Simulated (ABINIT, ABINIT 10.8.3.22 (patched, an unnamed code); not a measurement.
## A GW run on BP (P6_3mc) in ABINIT, with inputs changed

What do changed inputs do to GW on BP (P6_3mc)?

Main program and level: ABINIT 10.8.3.22 (patched build); LDA and many-body steps on it, plane waves.

Most raw output is cut from this account.

## 1. Starting point

The structure is hexagonal, space group P6_3mc (No. 186). The conventional cell has a = 3.188 Å, b = 3.188 Å, c = 5.290 Å, α = 90.00°, β = 90.00°, γ = 120.00°. Nearest to B lie 4 P at 1.96 to 1.98 Å. P has 4 B at 1.96 to 1.98 Å nearest. Farther neighbours are not listed.

The cell and positions are those that the Materials Project relaxed with its own functionals (PBE, PBE+U or r2SCAN), kept fixed. This is not the form that BP usually takes at ambient conditions.

## 2. Screening, 3×3×2 mesh, 51 bands, screening to 114.3 eV

This step: ABINIT 10.8.3.22 (patched build); RPA screening on LDA, plane waves, norm-conserving pseudopotentials.

The RPA dielectric matrix is built and inverted for each q.

run.abi

```
acell 3*1.0 Angstrom
rprim 
  3.188315636131 0.000000000018 0.000000000000
  -1.594157818081 2.761162336164 0.000000000000
  0.000000000000 0.000000000000 5.290073530000
ntypat 2
znucl 5 15
natom 4
typat 1 1 2 2
xred 
  0.666666666667 0.333333333333 0.500407340000
  0.333333333333 0.666666666667 0.000407340000
  0.666666666667 0.333333333333 0.874592660000
  0.333333333333 0.666666666667 0.374592660000
pp_dirpath "pseudos"
pseudos "B.upf, P.upf"
ecut 34
ngkpt 3 3 2
nshiftk 1
shiftk 0 0 0
kptopt 1
chksymbreak 0
istwfk *1
occopt 1
irdwfk 1
optdriver 3
nband 51
ecuteps 4.2
inclvkb 2
awtr 1
symchi 1
indata_prefix "in"
outdata_prefix "out"
tmpdata_prefix "tmp"
```

On the command line:

```console
$ abinit run.abi > log
```

It took 7.6 s on 1 MPI rank of Intel Xeon 6975P-C (Granite Rapids), shared host; peak memory 0.15 GiB.

Numbers from this step:

| Property | Result |
| --- | --- |
| ε∞ with local fields, on this mesh, along the program's q direction | 12.92 |
| the same without local fields | 14.28 |
| plasma frequency | 21.77 eV |
| plane waves in the screening matrix | 135 |

Local fields lower ε∞ by 10 %. On a Γ-centred mesh this coarse the value itself is usually too large, while a short band sum pulls it down.

## 3. Base

The self-energy is evaluated for the states that the input lists, and the levels follow from it, in one-shot runs by the linearised quasiparticle equation.

This step: G0W0 on LDA, plane waves, norm-conserving pseudopotentials.

Changes to run.abi since step 2:

```diff
@@ -25,8 +25,17 @@
 irdwfk 1
-optdriver 3
+optdriver 4
 nband 51
+gwcalctyp 0
+ecutsigx 34
+symsigma 1
+nkptgw 2
+kptgw 
+  0.0000000000 0.0000000000 0.0000000000
+  0.3333333333 0.3333333333 0.0000000000
+bdgw 
+  7 10
+  6 11
 ecuteps 4.2
-inclvkb 2
-awtr 1
-symchi 1
+irdscr 1
+ppmodel 1
 indata_prefix "in"
```

On the command line:

```console
$ abinit run.abi > log
```

The job ended after 4.8 s (1 MPI rank; peak memory 0.15 GiB).

Numbers from this step:

```yaml
g0w0_gap_on_the_points_computed: 1.623 eV
starting_gap_on_the_mesh: 0.9249 eV
k_of_the_valence_top: 0, 0, 0
k_of_the_conduction_bottom: 0.3333, 0.3333, 0
z_at_the_valence_top: 0.797
z_at_the_conduction_bottom: 0.818
least_direct_g0w0_gap_on_the_computed_points: 3.547 eV
```

The gap on the mesh goes from 0.92 eV to 1.62 eV, a correction of +0.70 eV.

## 4. Smaller part of the screening matrix

Changes to run.abi since step 3:

```diff
@@ -37,3 +37,3 @@
   6 11
-ecuteps 4.2
+ecuteps 2.1
 irdscr 1
```

On the command line:

```console
$ abinit run.abi > log
```

Elapsed: 1.8 s, on 1 MPI rank; peak memory 0.13 GiB.

Numbers from this step:

```
G0W0 gap on the points computed              : 1.396 eV
starting gap on the mesh                     : 0.9249 eV
k of the valence top                         : 0, 0, 0
k of the conduction bottom                   : 0.3333, 0.3333, 0
Z at the valence top                         : 0.806
Z at the conduction bottom                   : 0.821
least direct G0W0 gap on the computed points : 3.393 eV
```

## 5. Another k mesh than the file's

Changes to run.abi since step 4:

```diff
@@ -17,3 +17,3 @@
 ecut 34
-ngkpt 3 3 2
+ngkpt 4 4 3
 nshiftk 1
@@ -37,3 +37,3 @@
   6 11
-ecuteps 2.1
+ecuteps 4.2
 irdscr 1
```

On the command line:

```console
$ abinit run.abi > log
```

It took 0.77 s on 1 MPI rank; peak memory 0.05 GiB.

The run stopped with an error after 0.77 s.

The program's words: Cannot continue, basic dimensions/parameters reported in the header do not agree with input file. Check consistency between the content of the WFK external file and the input file.

The fault put into this input: another k mesh than the file's.

## 6. Side by side

Times are wall times on 1 MPI rank of Intel Xeon 6975P-C (Granite Rapids), shared host, good to a factor of about two. A run's time includes the screening step that it read.

```tsv
run	mesh	bands	screening cutoff (eV)	DFT gap (eV)	gap on the mesh (eV)	direct (eV)	ε∞ used	time
base	3×3×2	51	114.3	0.925	1.623	3.547	12.92	12 s
smaller part of the screening matrix	3×3×2	51	57.1	0.925	1.396	3.393	12.92	9.4 s
```

## 7. Summary of results

```json
{
 "base": "1.623 eV",
 "smaller part of the screening matrix": "1.396 eV",
 "known limits": "not at the basis limit; coarse k mesh"
}
```

In words: Smaller part of the screening matrix: −0.227 eV against base (keys changed: ecuteps). Bands and cutoff are finite, so the gap is not at the basis limit. The miss can reach some tenths of an eV and take either sign; the mesh is an error of its own. In the G0W0 runs levels were corrected at 2 k points alone, so a gap called «on the mesh» is the least over those, and an edge elsewhere would be missed. The 3×3×2 mesh is coarse for this cell, which bears on the long-range parts of exchange and screening.

[Paths, hosts, dates, memory and timing lines, banners, echoed tables and standing remarks are left out of the program output.]

[Logs are printed without paths, hosts, clocks, repeated set-up lines and the standing remarks that a program may print on its own settings, such as how far it seeks lower states.]

[Runs of the session that timed out or met a known fault of the program may be left out.]

[Hosts, paths, dates, database ids (printed as entryN), source tags and the programs' standing remarks are cut or masked in the printed files.]

[G0W0 gaps are taken among the corrected bands and points alone; a level outside them can change the order at an edge.]

[Where the unnamed code stands beside ABINIT at settings called matched, ABINIT's density can come from a denser mesh and the files from another edition; pairs whose starting gaps differed by over 0.03 eV were left out, so agreement reads better than it is.]
